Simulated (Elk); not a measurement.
## CaF2 (Fluorite): what the settings do to the optical spectrum

Aim: to see which settings the spectrum of CaF2 (Fluorite) depends on, and what each costs.

Method: DFT, PBE, all-electron APW+lo, Dirac cores, scalar-relativistic bands, independent-particle optical response without local fields, in Elk 11.2.3 (patched build).

## (1) The starting structure

Symmetry: Fm-3m, No. 225, cubic system. Conventional cell: a = 5.462 Å, b = 5.462 Å, c = 5.462 Å, α = 90.00°, β = 90.00°, γ = 90.00°. Ca has 8 F at 2.37 Å nearest. F has 4 Ca at 2.37 Å nearest. Farther neighbours and most contacts between anions are not listed.

As a file:

```cif
data_structure
_symmetry_space_group_name_H-M 'P 1'
_symmetry_Int_Tables_number 1
_cell_length_a 3.8622
_cell_length_b 3.8622
_cell_length_c 3.8622
_cell_angle_alpha 60.000
_cell_angle_beta 60.000
_cell_angle_gamma 60.000
_cell_volume 40.74
loop_
_atom_site_label
_atom_site_type_symbol
_atom_site_fract_x
_atom_site_fract_y
_atom_site_fract_z
_atom_site_occupancy
Ca1 Ca 0.00000 0.00000 0.00000 1
F2 F 0.75000 0.75000 0.75000 1
F3 F 0.25000 0.25000 0.25000 1
```

## (2) Ground state

First the ground state: is it a metal or has it a gap?

This step: DFT, PBE, all-electron APW+lo, Dirac cores, scalar-relativistic bands, ground state (Elk 11.2.3 (patched build)).

Input file elk.in:

```
tasks
  0
  120

xctype
  20

nempty
  9

lorbcnd
  .true.

rgkmax
  7.0

swidth
  0.0018375

maxscl
  100

epsengy
  1e-05

sppath
  './'

avec
  0.000000000000 5.160842046353 5.160842046353
  5.160842046353 0.000000000000 5.160842046353
  5.160842046353 5.160842046353 0.000000000000

atoms
  2
  'Ca.in'
  1
  0.000000000000 0.000000000000 0.000000000000   0.000 0.000 0.000
  'F.in'
  2
  0.750000000000 0.750000000000 0.750000000000   0.000 0.000 0.000
  0.250000000000 0.250000000000 0.250000000000   0.000 0.000 0.000

ngridk
  9 9 9
```

On the command line:

```sh
OMP_NUM_THREADS=4 elk
```

Numbers of over 12 decimals in the logs are rounded to 6 here.

What it wrote:

```text
┌─────────────────────────┐
│ Elk code version 11.2.3 │
└─────────────────────────┘

All units are atomic (Hartree, Bohr, etc.)

┌─────────────────────────────────────────────────┐
│ Ground-state run starting from atomic densities │
└─────────────────────────────────────────────────┘

Lattice vectors :
   0.000000000       5.160842046       5.160842046
   5.160842046       0.000000000       5.160842046
   5.160842046       5.160842046       0.000000000

Reciprocal lattice vectors :
 -0.6087364475      0.6087364475      0.6087364475
[...]
valence                     :    24.00000000
 interstitial                :    1.679811482
 muffin-tins (core leakage)
  species : 1 (Ca)
[...]
species : 2 (F)
   atom 1                    :    9.057117869     ( -0.2954226979E-06)
   atom 2                    :    9.057117869     ( -0.2954226979E-06)
 total in muffin-tins        :    36.32018852
 total calculated charge     :    38.00000267
 total charge                :    38.00000000
 error                       :   0.2667422983E-05

┌──────────────────────────────┐
│ Self-consistent loop stopped │
└──────────────────────────────┘

Wrote STATE.OUT
[key lines of the parts left out:]
total energy                :     -880.43977135851
```

Wall time 7.8 s (4 threads of Arm Neoverse V2, shared host); peak memory 0.1 GiB.

This step gave:

- total energy: -880.4 Ha
- Fermi energy: 0.4926 eV
- DOS at the Fermi level: 2.00e-9 states/eV/cell
- gap on the k-mesh: 7.359 eV
- direct gap on the mesh: 7.594 eV

There is a gap, 7.36 eV on this mesh (points off the mesh can give less), so no carriers' term is needed.

## (3) Independent particles

The spectrum is a sum over vertical transitions between filled and empty bands at the fixed density, so many empty bands are needed.

This step: DFT, PBE, all-electron APW+lo, Dirac cores, scalar-relativistic bands, independent-particle optical response without local fields (Elk 11.2.3 (patched build)).

elk.in: that of step 2 with these lines changed.

```diff
@@ -1,4 +1,6 @@
 tasks
-  0
-  120
+  121
+
+optcomp
+  1 1
 
@@ -17,9 +19,7 @@
 swidth
-  0.0018375
+  0.0055124
 
-maxscl
-  100
-
-epsengy
-  1e-05
+wplot
+  400 100 0
+  0.0 0.51449
```

On the command line:

```sh
OMP_NUM_THREADS=4 elk
```

What it wrote:

```text
┌─────────────────────────────────┐
│ Elk code version 11.2.3 started │
└─────────────────────────────────┘

Info(readinput): the functional depends on the density's gradient
 muffin-tin radial points multiplied by    2.00000
 (not where nrmtscf is given)

┌────────────────────┐
│ Current task : 121 │
└────────────────────┘

Info(dielectric):
 dielectric tensor written to EPSILON_ij.OUT
 optical conductivity written to SIGMA_ij.OUT
 for components
  i = 1, j = 1

┌──────────────────┐
│ Elk code stopped │
└──────────────────┘
```

The job ended after 0.93 s (4 threads; peak memory 0.04 GiB; 3.6 s of CPU time).

Read-outs, printed or worked out from the files:

- electronic dielectric constant ε∞, mean over x, y and z (by symmetry where fewer were run): 2.217

Sum at mesh points, not converged in k; values under the direct gap are tails of Lorentzian lines. Table of Im ε, E ∥ x by photon energy; read off at these points:

| photon energy (eV) | Im ε, E ∥ x |
| --- | --- |
| 0.00 | 0 |
| 0.50 | 0.00106 |
| 1.00 | 0.00214 |
| 1.50 | 0.00328 |
| 2.00 | 0.00450 |
| 2.50 | 0.00585 |
| 3.00 | 0.00738 |
| 3.50 | 0.00915 |
| 4.00 | 0.0113 |
| 4.50 | 0.0138 |
| 5.00 | 0.0171 |
| 5.50 | 0.0215 |
| 6.00 | 0.0277 |
| 6.50 | 0.0372 |
| 7.00 | 0.0553 |
| 7.50 | 0.127 |
| 8.00 | 0.498 |
| 8.50 | 0.515 |
| 9.00 | 0.660 |
| 9.50 | 1.04 |
| 10.00 | 2.54 |
| 10.50 | 4.06 |
| 10.68 | 4.61 |
| 11.00 | 4.17 |
| 11.50 | 2.69 |
| 12.00 | 2.31 |
| 12.50 | 2.20 |
| 13.00 | 1.55 |
| 13.50 | 0.922 |

The Im ε, E ∥ x has its highest peak at 10.7 eV. 

## (4) Scissors of 0.25 eV

The gap is opened by hand; the transitions move up and the static response falls.

elk.in: that of step 3 with these lines changed.

```diff
@@ -25,2 +25,5 @@
 
+scissor
+  0.009187
+
 sppath
```

On the command line:

```sh
OMP_NUM_THREADS=4 elk
```

What it wrote:

```text
┌─────────────────────────────────┐
│ Elk code version 11.2.3 started │
└─────────────────────────────────┘

Info(readinput): the functional depends on the density's gradient
 muffin-tin radial points multiplied by    2.00000
 (not where nrmtscf is given)

┌────────────────────┐
│ Current task : 121 │
└────────────────────┘

Info(dielectric):
 dielectric tensor written to EPSILON_ij.OUT
 optical conductivity written to SIGMA_ij.OUT
 for components
  i = 1, j = 1

┌──────────────────┐
│ Elk code stopped │
└──────────────────┘
```

Elapsed: 0.93 s, on 4 threads; peak memory 0.04 GiB; 3.6 s of CPU time.

Read-outs, printed or worked out from the files:

| Property | Result |
| --- | --- |
| electronic dielectric constant ε∞, mean over x, y and z (by symmetry where fewer were run) | 2.196 |

The runs together. Table of Im ε by photon energy; read off at these points:

| photon energy (eV) | base run | scissors of 0.25 eV |
| --- | --- | --- |
| 0.00 | 0 | 0 |
| 0.50 | 0.00106 | 9.9e-4 |
| 1.00 | 0.00214 | 0.00200 |
| 1.50 | 0.00328 | 0.00306 |
| 2.00 | 0.00450 | 0.00420 |
| 2.50 | 0.00585 | 0.00545 |
| 3.00 | 0.00738 | 0.00685 |
| 3.50 | 0.00915 | 0.00847 |
| 4.00 | 0.0113 | 0.0104 |
| 4.50 | 0.0138 | 0.0127 |
| 5.00 | 0.0171 | 0.0156 |
| 5.50 | 0.0215 | 0.0193 |
| 6.00 | 0.0277 | 0.0245 |
| 6.50 | 0.0372 | 0.0320 |
| 7.00 | 0.0553 | 0.0446 |
| 7.50 | 0.127 | 0.0747 |
| 8.00 | 0.498 | 0.211 |
| 8.50 | 0.515 | 0.373 |
| 9.00 | 0.660 | 0.742 |
| 9.50 | 1.04 | 0.780 |
| 10.00 | 2.54 | 1.38 |
| 10.50 | 4.06 | 3.66 |
| 10.68 | 4.61 | 3.82 |
| 10.92 | 4.31 | 4.61 |
| 11.00 | 4.17 | 4.50 |
| 11.50 | 2.69 | 3.31 |
| 12.00 | 2.31 | 2.38 |
| 12.50 | 2.20 | 2.17 |
| 13.00 | 1.55 | 1.99 |
| 13.50 | 0.922 | 1.26 |

ε∞ goes from 2.22 to 2.20, at about the same cost with the bands' step included (this step alone took 0.93 s, against 0.93 s).

## (5) Scissors of 0.5 eV

elk.in: that of step 4 with these lines changed.

```diff
@@ -26,3 +26,3 @@
 scissor
-  0.009187
+  0.018375
```

On the command line:

```sh
OMP_NUM_THREADS=4 elk
```

What it wrote:

```text
┌─────────────────────────────────┐
│ Elk code version 11.2.3 started │
└─────────────────────────────────┘

Info(readinput): the functional depends on the density's gradient
 muffin-tin radial points multiplied by    2.00000
 (not where nrmtscf is given)

┌────────────────────┐
│ Current task : 121 │
└────────────────────┘

Info(dielectric):
 dielectric tensor written to EPSILON_ij.OUT
 optical conductivity written to SIGMA_ij.OUT
 for components
  i = 1, j = 1

┌──────────────────┐
│ Elk code stopped │
└──────────────────┘
```

Run time: 0.93 s. Hardware: 4 threads; peak memory 0.04 GiB; 3.6 s of CPU time.

Numbers from this step:

- electronic dielectric constant ε∞, mean over x, y and z (by symmetry where fewer were run): 2.176

The runs together. Im ε against photon energy; read off at these points:

| photon energy (eV) | base run | scissors of 0.5 eV |
| --- | --- | --- |
| 0.00 | 0 | 0 |
| 0.50 | 0.00106 | 9.3e-4 |
| 1.00 | 0.00214 | 0.00188 |
| 1.50 | 0.00328 | 0.00287 |
| 2.00 | 0.00450 | 0.00393 |
| 2.50 | 0.00585 | 0.00509 |
| 3.00 | 0.00738 | 0.00638 |
| 3.50 | 0.00915 | 0.00786 |
| 4.00 | 0.0113 | 0.00958 |
| 4.50 | 0.0138 | 0.0117 |
| 5.00 | 0.0171 | 0.0142 |
| 5.50 | 0.0215 | 0.0175 |
| 6.00 | 0.0277 | 0.0218 |
| 6.50 | 0.0372 | 0.0280 |
| 7.00 | 0.0553 | 0.0375 |
| 7.50 | 0.127 | 0.0556 |
| 8.00 | 0.498 | 0.127 |
| 8.50 | 0.515 | 0.500 |
| 9.00 | 0.660 | 0.515 |
| 9.50 | 1.04 | 0.661 |
| 10.00 | 2.54 | 1.04 |
| 10.50 | 4.06 | 2.55 |
| 10.68 | 4.61 | 3.44 |
| 11.00 | 4.17 | 4.06 |
| 11.16 | 3.70 | 4.61 |
| 11.50 | 2.69 | 4.17 |
| 12.00 | 2.31 | 2.69 |
| 12.50 | 2.20 | 2.31 |
| 13.00 | 1.55 | 2.20 |
| 13.50 | 0.922 | 1.55 |

ε∞ goes from 2.22 to 2.18, at about the same cost with the bands' step included (this step alone took 0.93 s, against 0.93 s).

## (6) Scissors of 0.75 eV

A scissors shift moves all empty bands up rigidly, as a cheap stand-in for the quasiparticle correction.

elk.in: that of step 5 with these lines changed.

```diff
@@ -26,3 +26,3 @@
 scissor
-  0.018375
+  0.027562
```

On the command line:

```sh
OMP_NUM_THREADS=4 elk
```

What it wrote:

```text
┌─────────────────────────────────┐
│ Elk code version 11.2.3 started │
└─────────────────────────────────┘

Info(readinput): the functional depends on the density's gradient
 muffin-tin radial points multiplied by    2.00000
 (not where nrmtscf is given)

┌────────────────────┐
│ Current task : 121 │
└────────────────────┘

Info(dielectric):
 dielectric tensor written to EPSILON_ij.OUT
 optical conductivity written to SIGMA_ij.OUT
 for components
  i = 1, j = 1

┌──────────────────┐
│ Elk code stopped │
└──────────────────┘
```

It took 0.93 s on 4 threads; peak memory 0.04 GiB.

Numbers from this step:

* electronic dielectric constant ε∞, mean over x, y and z (by symmetry where fewer were run): 2.156

The runs together. The Im ε by photon energy; read off at these points:

| photon energy (eV) | base run | scissors of 0.75 eV |
| --- | --- | --- |
| 0.00 | 0 | 0 |
| 0.50 | 0.00106 | 8.7e-4 |
| 1.00 | 0.00214 | 0.00176 |
| 1.50 | 0.00328 | 0.00269 |
| 2.00 | 0.00450 | 0.00368 |
| 2.50 | 0.00585 | 0.00476 |
| 3.00 | 0.00738 | 0.00595 |
| 3.50 | 0.00915 | 0.00731 |
| 4.00 | 0.0113 | 0.00888 |
| 4.50 | 0.0138 | 0.0107 |
| 5.00 | 0.0171 | 0.0130 |
| 5.50 | 0.0215 | 0.0159 |
| 6.00 | 0.0277 | 0.0196 |
| 6.50 | 0.0372 | 0.0247 |
| 7.00 | 0.0553 | 0.0323 |
| 7.50 | 0.127 | 0.0449 |
| 8.00 | 0.498 | 0.0749 |
| 8.50 | 0.515 | 0.211 |
| 9.00 | 0.660 | 0.373 |
| 9.50 | 1.04 | 0.742 |
| 10.00 | 2.54 | 0.780 |
| 10.50 | 4.06 | 1.38 |
| 10.68 | 4.61 | 2.19 |
| 11.00 | 4.17 | 3.66 |
| 11.41 | 2.81 | 4.61 |
| 11.50 | 2.69 | 4.50 |
| 12.00 | 2.31 | 3.31 |
| 12.50 | 2.20 | 2.38 |
| 13.00 | 1.55 | 2.17 |
| 13.50 | 0.922 | 1.99 |

ε∞ goes from 2.22 to 2.16, at about the same cost with the bands' step included (this step alone took 0.93 s, against 0.93 s).

## (7) Scissors of 1 eV

elk.in: that of step 6 with these lines changed.

```diff
@@ -26,3 +26,3 @@
 scissor
-  0.027562
+  0.036749
```

On the command line:

```sh
OMP_NUM_THREADS=4 elk
```

What it wrote:

```text
┌─────────────────────────────────┐
│ Elk code version 11.2.3 started │
└─────────────────────────────────┘

Info(readinput): the functional depends on the density's gradient
 muffin-tin radial points multiplied by    2.00000
 (not where nrmtscf is given)

┌────────────────────┐
│ Current task : 121 │
└────────────────────┘

Info(dielectric):
 dielectric tensor written to EPSILON_ij.OUT
 optical conductivity written to SIGMA_ij.OUT
 for components
  i = 1, j = 1

┌──────────────────┐
│ Elk code stopped │
└──────────────────┘
```

Run time: 0.93 s. Hardware: 4 threads; peak memory 0.04 GiB; 3.6 s of CPU time.

This step gave:

```
electronic dielectric constant ε∞, mean over x, y and z (by symmetry where fewer were run) : 2.137
```

The runs together. Im ε against photon energy; read off at these points:

| photon energy (eV) | base run | scissors of 1 eV |
| --- | --- | --- |
| 0.00 | 0 | 0 |
| 0.50 | 0.00106 | 8.2e-4 |
| 1.00 | 0.00214 | 0.00166 |
| 1.50 | 0.00328 | 0.00253 |
| 2.00 | 0.00450 | 0.00346 |
| 2.50 | 0.00585 | 0.00446 |
| 3.00 | 0.00738 | 0.00557 |
| 3.50 | 0.00915 | 0.00682 |
| 4.00 | 0.0113 | 0.00825 |
| 4.50 | 0.0138 | 0.00995 |
| 5.00 | 0.0171 | 0.0120 |
| 5.50 | 0.0215 | 0.0145 |
| 6.00 | 0.0277 | 0.0178 |
| 6.50 | 0.0372 | 0.0221 |
| 7.00 | 0.0553 | 0.0282 |
| 7.50 | 0.127 | 0.0377 |
| 8.00 | 0.498 | 0.0558 |
| 8.50 | 0.515 | 0.127 |
| 9.00 | 0.660 | 0.500 |
| 9.50 | 1.04 | 0.516 |
| 10.00 | 2.54 | 0.660 |
| 10.50 | 4.06 | 1.04 |
| 10.68 | 4.61 | 1.19 |
| 11.00 | 4.17 | 2.54 |
| 11.50 | 2.69 | 4.06 |
| 11.69 | 2.39 | 4.61 |
| 12.00 | 2.31 | 4.17 |
| 12.50 | 2.20 | 2.69 |
| 13.00 | 1.55 | 2.31 |
| 13.50 | 0.922 | 2.20 |

ε∞ goes from 2.22 to 2.14, at about the same cost with the bands' step included (this step alone took 0.93 s, against 0.93 s).

## (8) Scissors of 1.5 eV

elk.in: that of step 7 with these lines changed.

```diff
@@ -26,3 +26,3 @@
 scissor
-  0.036749
+  0.055124
```

On the command line:

```sh
OMP_NUM_THREADS=4 elk
```

What it wrote:

```text
┌─────────────────────────────────┐
│ Elk code version 11.2.3 started │
└─────────────────────────────────┘

Info(readinput): the functional depends on the density's gradient
 muffin-tin radial points multiplied by    2.00000
 (not where nrmtscf is given)

┌────────────────────┐
│ Current task : 121 │
└────────────────────┘

Info(dielectric):
 dielectric tensor written to EPSILON_ij.OUT
 optical conductivity written to SIGMA_ij.OUT
 for components
  i = 1, j = 1

┌──────────────────┐
│ Elk code stopped │
└──────────────────┘
```

Run time: 0.94 s. Hardware: 4 threads; peak memory 0.04 GiB; 3.6 s of CPU time.

Read-outs, printed or worked out from the files:

- electronic dielectric constant ε∞, mean over x, y and z (by symmetry where fewer were run): 2.102

The runs together. The Im ε by photon energy; read off at these points:

| photon energy (eV) | base run | scissors of 1.5 eV |
| --- | --- | --- |
| 0.00 | 0 | 0 |
| 0.50 | 0.00106 | 7.3e-4 |
| 1.00 | 0.00214 | 0.00147 |
| 1.50 | 0.00328 | 0.00225 |
| 2.00 | 0.00450 | 0.00306 |
| 2.50 | 0.00585 | 0.00394 |
| 3.00 | 0.00738 | 0.00490 |
| 3.50 | 0.00915 | 0.00596 |
| 4.00 | 0.0113 | 0.00718 |
| 4.50 | 0.0138 | 0.00859 |
| 5.00 | 0.0171 | 0.0103 |
| 5.50 | 0.0215 | 0.0123 |
| 6.00 | 0.0277 | 0.0148 |
| 6.50 | 0.0372 | 0.0180 |
| 7.00 | 0.0553 | 0.0223 |
| 7.50 | 0.127 | 0.0284 |
| 8.00 | 0.498 | 0.0379 |
| 8.50 | 0.515 | 0.0560 |
| 9.00 | 0.660 | 0.127 |
| 9.50 | 1.04 | 0.499 |
| 10.00 | 2.54 | 0.516 |
| 10.50 | 4.06 | 0.660 |
| 10.68 | 4.61 | 0.734 |
| 11.00 | 4.17 | 1.04 |
| 11.50 | 2.69 | 2.54 |
| 12.00 | 2.31 | 4.06 |
| 12.18 | 2.17 | 4.61 |
| 12.50 | 2.20 | 4.17 |
| 13.00 | 1.55 | 2.69 |
| 13.50 | 0.922 | 2.31 |

ε∞ goes from 2.22 to 2.10, at about the same cost with the bands' step included (this step alone took 0.94 s, against 0.93 s).

## (9) Scissors of 2 eV

elk.in: that of step 8 with these lines changed.

```diff
@@ -26,3 +26,3 @@
 scissor
-  0.055124
+  0.073499
```

On the command line:

```sh
OMP_NUM_THREADS=4 elk
```

What it wrote:

```text
┌─────────────────────────────────┐
│ Elk code version 11.2.3 started │
└─────────────────────────────────┘

Info(readinput): the functional depends on the density's gradient
 muffin-tin radial points multiplied by    2.00000
 (not where nrmtscf is given)

┌────────────────────┐
│ Current task : 121 │
└────────────────────┘

Info(dielectric):
 dielectric tensor written to EPSILON_ij.OUT
 optical conductivity written to SIGMA_ij.OUT
 for components
  i = 1, j = 1

┌──────────────────┐
│ Elk code stopped │
└──────────────────┘
```

The job ended after 0.93 s (4 threads; peak memory 0.04 GiB; 3.6 s of CPU time).

Read-outs, printed or worked out from the files:

* electronic dielectric constant ε∞, mean over x, y and z (by symmetry where fewer were run): 2.068

The runs together. The Im ε by photon energy; read off at these points:

| photon energy (eV) | base run | scissors of 2 eV |
| --- | --- | --- |
| 0.00 | 0 | 0 |
| 0.50 | 0.00106 | 6.5e-4 |
| 1.00 | 0.00214 | 0.00132 |
| 1.50 | 0.00328 | 0.00200 |
| 2.00 | 0.00450 | 0.00273 |
| 2.50 | 0.00585 | 0.00350 |
| 3.00 | 0.00738 | 0.00433 |
| 3.50 | 0.00915 | 0.00526 |
| 4.00 | 0.0113 | 0.00630 |
| 4.50 | 0.0138 | 0.00749 |
| 5.00 | 0.0171 | 0.00887 |
| 5.50 | 0.0215 | 0.0105 |
| 6.00 | 0.0277 | 0.0125 |
| 6.50 | 0.0372 | 0.0150 |
| 7.00 | 0.0553 | 0.0182 |
| 7.50 | 0.127 | 0.0225 |
| 8.00 | 0.498 | 0.0286 |
| 8.50 | 0.515 | 0.0381 |
| 9.00 | 0.660 | 0.0561 |
| 9.50 | 1.04 | 0.127 |
| 10.00 | 2.54 | 0.499 |
| 10.50 | 4.06 | 0.514 |
| 10.68 | 4.61 | 0.769 |
| 11.00 | 4.17 | 0.661 |
| 11.50 | 2.69 | 1.04 |
| 12.00 | 2.31 | 2.55 |
| 12.50 | 2.20 | 4.06 |
| 12.67 | 2.17 | 4.61 |
| 13.00 | 1.55 | 4.17 |
| 13.50 | 0.922 | 2.69 |

ε∞ goes from 2.22 to 2.07, at about the same cost with the bands' step included (this step alone took 0.93 s, against 0.93 s).

## (10) Scissors of 3 eV

elk.in: that of step 9 with these lines changed.

```diff
@@ -26,3 +26,3 @@
 scissor
-  0.073499
+  0.110248
```

On the command line:

```sh
OMP_NUM_THREADS=4 elk
```

What it wrote:

```text
┌─────────────────────────────────┐
│ Elk code version 11.2.3 started │
└─────────────────────────────────┘

Info(readinput): the functional depends on the density's gradient
 muffin-tin radial points multiplied by    2.00000
 (not where nrmtscf is given)

┌────────────────────┐
│ Current task : 121 │
└────────────────────┘

Info(dielectric):
 dielectric tensor written to EPSILON_ij.OUT
 optical conductivity written to SIGMA_ij.OUT
 for components
  i = 1, j = 1

┌──────────────────┐
│ Elk code stopped │
└──────────────────┘
```

Run time: 0.93 s. Hardware: 4 threads; peak memory 0.04 GiB.

Numbers from this step:

* electronic dielectric constant ε∞, mean over x, y and z (by symmetry where fewer were run): 2.008

The runs together. The Im ε by photon energy; read off at these points:

| photon energy (eV) | base run | scissors of 3 eV |
| --- | --- | --- |
| 0.00 | 0 | 0 |
| 0.50 | 0.00106 | 5.3e-4 |
| 1.00 | 0.00214 | 0.00107 |
| 1.50 | 0.00328 | 0.00162 |
| 2.00 | 0.00450 | 0.00219 |
| 2.50 | 0.00585 | 0.00280 |
| 3.00 | 0.00738 | 0.00346 |
| 3.50 | 0.00915 | 0.00417 |
| 4.00 | 0.0113 | 0.00495 |
| 4.50 | 0.0138 | 0.00583 |
| 5.00 | 0.0171 | 0.00683 |
| 5.50 | 0.0215 | 0.00798 |
| 6.00 | 0.0277 | 0.00933 |
| 6.50 | 0.0372 | 0.0109 |
| 7.00 | 0.0553 | 0.0129 |
| 7.50 | 0.127 | 0.0154 |
| 8.00 | 0.498 | 0.0186 |
| 8.50 | 0.515 | 0.0228 |
| 9.00 | 0.660 | 0.0289 |
| 9.50 | 1.04 | 0.0384 |
| 10.00 | 2.54 | 0.0564 |
| 10.50 | 4.06 | 0.128 |
| 10.68 | 4.61 | 0.182 |
| 11.00 | 4.17 | 0.500 |
| 11.50 | 2.69 | 0.517 |
| 12.00 | 2.31 | 0.661 |
| 12.50 | 2.20 | 1.04 |
| 13.00 | 1.55 | 2.54 |
| 13.50 | 0.922 | 4.06 |
| 13.68 | 0.761 | 4.61 |

ε∞ goes from 2.22 to 2.01, at about the same cost with the bands' step included (this step alone took 0.93 s, against 0.93 s).

[end of part 1 of 2]

[Machine, clock and banner lines and Python warnings are left out of the logs.]

[Logs are printed without paths, hosts, clocks, repeated set-up lines and the standing remarks that a program may print on its own settings, such as how far it seeks lower states.]

[Hosts, paths, dates, database ids (printed as entryN), source tags and the programs' standing remarks are cut or masked in the printed files.]
